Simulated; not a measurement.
# F_S (−1) in a 54-atom cell of ZnS (F-43m), part 2 of 2

One charge state (−1) of a substitutional impurity in ZnS (F-43m), run in a cell of 54 host atoms with 1 S taken out and 1 F put in.

Plane-wave PAW DFT, r2SCAN; relaxation and single points of a defect supercell at fixed charge in a uniform background.

So far: Set-up; Geometry, r2SCAN.

### 2. Geometry, r2SCAN (continued)

Level of this step: plane-wave PAW DFT, r2SCAN; relaxation of all atoms of a defect supercell at fixed charge in a uniform background; PAW set soft_1.

Relaxation path:

```
step  energy less that of the first step (eV)  largest force component (eV/Å)
   1                                   0.0000                          0.9368
   2                                  -0.7217                          0.4908
   3                                  -0.9486                          0.1105
   4                                  -0.9719                          0.1077
   5                                  -1.0124                          0.2511
   6                                  -1.0671                          0.3189
   7                                  -1.1953                          0.3866
   8                                  -1.3329                          0.3450
   9                                  -1.4483                          0.3438
  10                                  -1.5407                          0.4322
  11                                  -1.6449                          0.1734
  12                                  -1.6962                          0.1159
  13                                  -1.7148                          0.1714
  14                                  -1.7288                          0.0514
  15                                  -1.7261                          0.0838
  16                                  -1.7305                          0.0122
```

Relaxation step 15 was tried and not accepted.

The atoms that moved most (Å, from the sites as typed, ahead of the random displacement, the mean shift of all atoms taken out):

```
atom      dx      dy      dz  length
 F10   0.001  -1.186   0.003   1.186
Zn35  -0.549   0.033  -0.550   0.778
Zn29   0.398  -0.012   0.398   0.563
  S4   0.151   0.124   0.151   0.247
 S16  -0.086   0.111  -0.086   0.164
Zn33  -0.024  -0.136   0.025   0.140
Zn17   0.023  -0.134  -0.023   0.138
  S2   0.039   0.099  -0.008   0.107
```

The largest force component ends at 0.0122 eV/Å, within the tolerance of 0.02 eV/Å. The energy fell by 1.73 eV, counted from the randomly displaced start.

Neighbours of F10 at the end:

```
atom  distance (Å)
Zn33         1.962
Zn17         1.963
Zn35         2.802
Zn29         2.859
 S14         3.148
 S52         3.149
  S8         3.156
 S46         3.158
```

### 3. Single point

Defect states can disperse in a cell of this size, so the energy is taken again at a 2×2×2 shifted mesh, on the relaxed structure. This run also reports how far each state near the gap is spread.

The sampling is now a 2×2×2 shifted mesh.

qm1.point/input.yaml

```yaml
crystal:
  checkpoint: "../qm1.relax.run"
  host: checkpoint
total_charge: -1
basis:
  ecutwfc: 500
  xc_grid: 2
hamiltonian:
  xc: r2scan
  pseudopotentials: { kind: paw, paw: { folder: soft_1 } }
kpoints:
  mp_grid: { grid: [2, 2, 2], shift: [0.5, 0.5, 0.5] }
scf:
  occupations: { method: fermi_dirac, width: 0.01 }
  max_iter: 100
output:
  forces: true
  eigenvalues: true
  charged_corrections:
    epsilon: 6.09
    static_epsilon: 9.21
    defect_position: [0.25, 0.583333, 0.583333]
  eigenstates: { localisation: true }
  populations: true
  band_densities: [{ bands: [v1, v1] }, { bands: [c1, c1] }]
  write_density: true
  write_potential: true
  volumetric_format: npy
checkpoint:
  read: "../qm1.relax.run"
  write: "../qm1.point.run"
  compress: false
  write_wavefunctions: false
  write_every: 100000
```

Run with:

```
$ dft run input.yaml --threads 4 --pin off --max-ram 15073MiB --backend cpu --events-out ev --progress --plain --runs-dir out
```

Numbers of over 12 decimals in the logs are rounded to 6 here.

Output:

```text
[...]
crystal.checkpoint: the structure is that of <dir>, a `relax` run, at its step 16: its result, under r2scan at a charge of -1 e; 54 atoms read, 0 with a starting moment; crystal.structure_sha256 for this input is
[...]
Crystal: 54 atoms, lattice volume = 1057.178 Å³
Basis set: ecut = 500 eV, 26813 PW (Γ), exchange–correlation on 180×180×180 points (8 copies of the dense FFT grid, shifted against one another)
Bands: 298, of which v1, the nominal top of the filled ones, is band 244 counted from 1 (243 counted from 0)
Symmetry: 1 space group operations
[...]
k-points: 4 of 8 (time reversal used)
[...]
Stability of the state it starts from, as read at its close in the unpolarized treatment: not read negative (Ritz values of 1 − χ₀K, real part plus size of imaginary part, from 1.1 to 1.2, by its mixing steps under no symmetry)
[...]
SCF iter   9: F=-114196.871669 eV  HF=-114196.871669 eV  |F-HF|=3.36e-8  |Δ(HF+E_count)|=   1.69e-8  Δρ=1.85e-6  dr2=2.71e-8  dr2_τ=7.08e-10  ethr=2.05e-11  ⟨swp⟩=21.5  Hψ=11845  notcnv=0
SCF 1 converged in 9 iterations: F = -114196.871669 eV  dr2 = 2.71e-8
[...]
SCF converged after 9 iterations
Free energy (F): -114196.871669 eV
[...]
Internal energy: -114196.871669 eV  (E = F + TS)
E sigma→0 (E₀):  -114196.871669 eV
Fermi energy:    7.585280 eV
[...]
--- Forces (eV/Å), atoms counted from 1 ---
  atom   1  Zn     0.03100685     0.02296981     0.02570264
  atom   2  S     -0.03691793    -0.02744431    -0.03111359
  [... 1 atom left out ...]
  atom   4  S     -0.08137453    -0.05516028    -0.08066514
  [... 5 atoms left out ...]
  atom  10  F      0.01135301    -0.02078583     0.00237694
  [... 5 atoms left out ...]
  atom  16  S     -0.05345864     0.02555387    -0.05283671
  atom  17  Zn     0.01495594    -0.00832951    -0.00122588
  [... 8 atoms left out ...]
  atom  26  S     -0.01589763    -0.02257003    -0.02450689
  [... 1 atom left out ...]
  atom  28  S      0.03134921    -0.01510512     0.01659326
  atom  29  Zn     0.09738177     0.03897616     0.09564948
  [... 3 atoms left out ...]
  atom  33  Zn    -0.00160965    -0.00586275     0.01635937
  [... 1 atom left out ...]
  atom  35  Zn    -0.05448276     0.03732405    -0.05285004
  [... 12 atoms left out ...]
  atom  48  S     -0.02707890    -0.02186637    -0.01407064
  [... 6 atoms left out ...]
  max |Σ_I F_I| component: 1.02e-3 eV/Å
--- Charged-cell corrections in eV (Makov–Payne, q = -1.000 e, ε = 6.090 of the electrons, 9.210 with the ions) ---
[...]
E_corr1          = +0.335193  (monopole, q²α_M/2εL)
  F Makov-Payne    = n/a  (the rows are of the electrons' constant alone; dft place-levels tells what screens the charge)
[...]
--- Band table (eV) ---
[...]
[... further k-points left out ...]
--- Löwdin populations: 54 sites ---
  site symbol       q [e]
     0     Zn     10.6802
     1      S      7.1415
  [... 1 atom left out ...]
     3      S      7.1376
  [... 5 atoms left out ...]
     9      F      7.7727
  [... 5 atoms left out ...]
    15      S      7.1405
    16     Zn     10.6402
  [... 8 atoms left out ...]
    25      S      7.1297
  [... 1 atom left out ...]
    27      S      7.1639
    28     Zn     11.0796
  [... 3 atoms left out ...]
    32     Zn     10.6399
  [... 1 atom left out ...]
    34     Zn     11.1647
  [... 12 atoms left out ...]
    47      S      7.1297
  [... 6 atoms left out ...]
  spilling = 0.010740 (of n_electrons = 488.000000)
--- Band densities, each state counted as filled ---
  window                                       electrons  max residual (eV)  cut levels
  bands: [v1, v1]                               2.000000             2.7e-9           0
  bands: [c1, c1]                               2.000000             1.9e-4           0
```

Wall time 2.9 min (4 threads of Intel Xeon Platinum 8375C at 2.90GHz (Ice Lake), shared host); peak memory 7.2 GiB; 11 min of CPU time.

Under r2SCAN at a 2×2×2 shifted mesh the largest force component on this structure is 0.10 eV/Å.

States next to the filling edge at the first k-point, on the run's own zero (eigenstates.tsv). The participation number counts the atoms that a state is spread over, of 54; bands count from 0.

```
spin  band  energy (eV)  occupation  participation  largest share on  share
both   238        4.836        2.00           36.1                S4   0.06
both   239        4.984        2.00           29.4                S6   0.07
both   240        4.996        2.00           28.9               S16   0.11
both   241        5.332        2.00           32.5               S16   0.08
both   242        5.335        2.00           36.9               S16   0.04
both   243        6.315        2.00            7.9              Zn35   0.24
both   244        8.659        0.00           50.2              Zn35   0.03
both   245        9.192        0.00           25.7              Zn35   0.12
both   246        9.368        0.00           45.4               Zn3   0.04
both   247        9.418        0.00           40.7              Zn35   0.08
both   248        9.650        0.00           40.8              Zn45   0.04
```

Under r2SCAN at the first k-point of a 2×2×2 shifted mesh, the highest filled state is spread over 8 of 54 atoms, and the lowest empty one, 2.34 eV above it, is spread over 50 of 54 atoms.

Valence electrons by atom (Löwdin), nearest atoms first, with the excess over far atoms of the same element, which can also hold differences between inequivalent host sites (the log counts sites from 0):

```
atom  distance from the centre (Å)  electrons  excess
 F10                          1.19      7.773       -
Zn35                          1.78     11.165   0.484
Zn29                          1.89     11.080   0.399
Zn33                          2.44     10.640  -0.041
Zn17                          2.44     10.640  -0.041
  S4                          3.60      7.138  -0.007
 S16                          3.70      7.140  -0.005
 S26                          3.75      7.130  -0.015
```

Smooth density of the highest filled band in the ac plane at fractional y = 0.583, through the centre, with atoms of S and Zn within 0.45 Å of it.

Ten steps, logarithmic in the rise over the least value, from '_' (0.00 Å⁻³) to '@' (0.16 Å⁻³), each cell a mean:
```
__________..++####**==--....__________....________..::----::____
________..----======--::..________..____..__________..::::..____
..________::++####**==::__________....__________________..::::::
..__________::++####**==::______________________________..::--::
____..::::----::::======::..______________________________......
__..::--==++******==::..........________________________________
__..::--==**##%%%%##**--::__::::::____........__________________
....::--==++##%%%%%%@@%%==::::==++--..::--::::..____....____....
......::::--++##%%@@%%@@**++::==##**--==++++--::....::--::..::::
::......__..::==##%%@@%%%%##==--**##++++##**++--::__::==--..----
::....____::==----**##%%%%##++..==****--**##++==::....::--..::--
....________----..--++******++::__--==--::++++==::..____....__..
__________________..--========::____....__..::::::..____________
______________......::------::..______________....______________
____________..........::::....__________________________________
__________..::::::........______....____________________________
____________::----::..________..::::..______________......______
____________....::::..________..::--..__..____________....______
__________..::----::..__________......::--::..____________......
____________..::----::..______________::----..______________....
________________..::::..________________..::....________________
______..::::::::....______________________......________________
______..::========--::..______________________..........________
________::==******++--::..______________________....::::::______
```
Columns run along a (11.4 Å), rows up along c (11.4 Å). Atoms in or near the plane, at fractional coordinates: S at (0.25, 0.24), S at (0.25, 0.92), S at (0.58, 0.25), S at (0.58, 0.59), S at (0.58, 0.92), Zn at (0.33, 0.67), S at (0.92, 0.25), S at (0.91, 0.58), S at (0.92, 0.91).

Smooth density of the lowest empty band in the ac plane at fractional y = 0.583, through the centre, with atoms of S and Zn within 0.45 Å of it.

Values in units of 1e-2 Å⁻³, 13 rows by 16 columns, each cell a mean:
```
0.1 0.1 0.2 0.8 0.6 0.2 0.2 0.1 0.4 0.5 0.2 0.3 0.3 0.3 0.6 0.4
0.2 0.1 0.1 0.3 0.4 0.2 0.1 0.1 0.2 0.3 0.5 0.1 0.0 0.2 1.0 0.7
0.3 0.4 0.4 0.4 0.2 0.1 0.1 0.1 0.1 0.1 0.1 0.1 0.0 0.0 0.1 0.2
0.8 0.9 0.6 0.8 0.7 0.6 0.2 0.1 0.1 0.1 0.2 0.2 0.1 0.0 0.1 0.3
0.5 0.7 0.3 0.3 0.8 1.7 0.4 0.1 0.3 0.3 0.3 0.3 0.1 0.2 0.4 0.2
0.1 0.2 0.1 0.0 0.2 0.7 0.9 0.3 0.3 0.5 0.9 0.3 0.1 0.2 0.4 0.5
0.1 0.1 0.1 0.1 0.1 0.4 0.6 0.4 0.2 0.2 0.3 0.2 0.1 0.1 0.1 0.2
0.2 0.1 0.0 0.1 0.4 0.9 0.9 0.4 0.2 0.1 0.1 0.1 0.1 0.0 0.1 0.1
0.2 0.2 0.1 0.2 0.2 0.5 0.7 0.3 0.4 0.3 0.1 0.1 0.1 0.1 0.2 0.1
0.1 0.1 0.1 0.5 0.4 0.1 0.2 0.1 0.9 0.7 0.4 0.1 0.1 0.1 0.3 0.4
0.1 0.0 0.1 0.2 0.4 0.2 0.0 0.0 0.3 0.6 0.3 0.2 0.2 0.1 0.1 0.3
0.1 0.1 0.1 0.1 0.1 0.1 0.1 0.0 0.0 0.1 0.4 0.7 0.5 0.2 0.1 0.1
0.1 0.1 0.1 0.4 0.3 0.3 0.2 0.1 0.2 0.1 0.4 0.8 0.7 0.2 0.1 0.1
```
Columns run along a (11.4 Å), rows up along c (11.4 Å). Atoms in or near the plane, at fractional coordinates: S at (0.25, 0.24), S at (0.25, 0.92), S at (0.58, 0.25), S at (0.58, 0.59), S at (0.58, 0.92), Zn at (0.33, 0.67), S at (0.92, 0.25), S at (0.91, 0.58), S at (0.92, 0.91).

Valence density in the ac plane at fractional y = 0.583, through the centre, with atoms of S and Zn within 0.45 Å of it. It is the smooth field of the valence electrons, not physical close to the nuclei.

Ten steps, logarithmic in the rise over the least value, from '_' (0 e/Å³) to '@' (22 e/Å³), each cell a mean:
```
..::....::----------::::::....::--------::::........::--------::
::........----::::----........::----::::--::....__..::----::----
::..______..----------::..______::----------..______..::----::--
::..________..::------::..________..::------..________..::------
::..__________..::::::..____________..::::::..____________..::::
....__________....::::..______________........______________....
::..__________..::++##++::..____..........::::....____..____....
::::..________..::++@@@@**::....::::::::..::::::....::::::::....
......__________..::**%%**--::::--------::::......::----------::
::..____..::....__..::----::..::----::::--::........::----::----
::..____..----::..______....__..::----------..______..::--------
::..______::----::________________..::------..________..::------
....________........________________..::::::..____________..::::
....__________________________________....::....____________....
::::....__________........____............::::::..__..........::
::::::....::::::::....::::....::::::::::..::::::....::::::::....
........::--------::::........::--------::........::::--------::
::..__....----::::----....__..::----::----::..____..::----::----
::..______..----::----::..____..::----------..______..::--------
::..________..::------::..________..::----::..________..::------
::..__________..::::::....__________....::::..____________..::::
....______________........____________..........____________....
::::....__..........::::::..____..........::::::..__________..::
::--::....::::::::..::::::::..::::::::::..::--::......::::::....
```
Columns run along a (11.4 Å), rows up along c (11.4 Å). Atoms in or near the plane, at fractional coordinates: S at (0.25, 0.24), S at (0.25, 0.92), S at (0.58, 0.25), S at (0.58, 0.59), S at (0.58, 0.92), Zn at (0.33, 0.67), S at (0.92, 0.25), S at (0.91, 0.58), S at (0.92, 0.91).

### 4. Outcome

```json
{
 "charge": "−1",
 "total moment": "none, the run has no spin polarisation",
 "energy gained in the first finished relaxation of this state as set up": "1.73 eV, from the randomly displaced start",
 "largest displacement from the ideal sites": "1.19 Å",
 "neighbours of F10": "Zn 1.96, Zn 1.96, Zn 2.80, Zn 2.86, S 3.15, S 3.15, S 3.16, S 3.16 Å",
 "correction by place-levels, image charge and alignment (r2SCAN)": "0.32 eV",
 "move of F10 off its site": "1.19 Å",
 "highest filled state at the first k-point": "spread over 8 of 54 atoms",
 "lowest empty state at the first k-point": "2.34 eV above it, spread over 50 of 54 atoms"
}
```

At charge −1 the cell relaxes by 1.73 eV from its start (a figure that depends in part on that start) in its first finished relaxation; after the last one (r2SCAN) atoms stand up to 1.19 Å from the ideal sites; at the first k-point the highest filled state is spread over 8 of 54 atoms and the lowest empty one lies 2.34 eV above it. place-levels (r2SCAN) holds charge −1 at 0 μB, and puts (0/−1) at 1.77 eV (no change of the lowest state) above the valence top, with a gap of 2.70 eV. The energy fell by 1.730 eV from the randomly displaced start; against the sites as typed, F10 ends farthest off, by 1.19 Å, once the mean shift is taken out. F10 ends 1.19 Å from where it was put, so the defect's name tells the start alone. Against a neutral run at the same places, place-levels reads the difference in charge as narrow (0.87 Å where it is widest against the cell, wide from 1.62 Å); the carrier so read can be that of either run. Limits: r2SCAN makes the gap too small and tends to spread out bound carriers.

[Logs are printed without paths, hosts, clocks, repeated set-up lines and the standing remarks that a program may print on its own settings, such as how far it seeks lower states.]

[Hosts, paths, dates, database ids (printed as entryN), source tags and the programs' standing remarks are cut or masked in the printed files.]

[A defect's name tells the site on which it was built; relaxed atoms can leave that site.]

[For some hosts the program warned that the k-mesh of the response run may be too coarse for force constants and the static dielectric constant; such warnings are not shown here.]
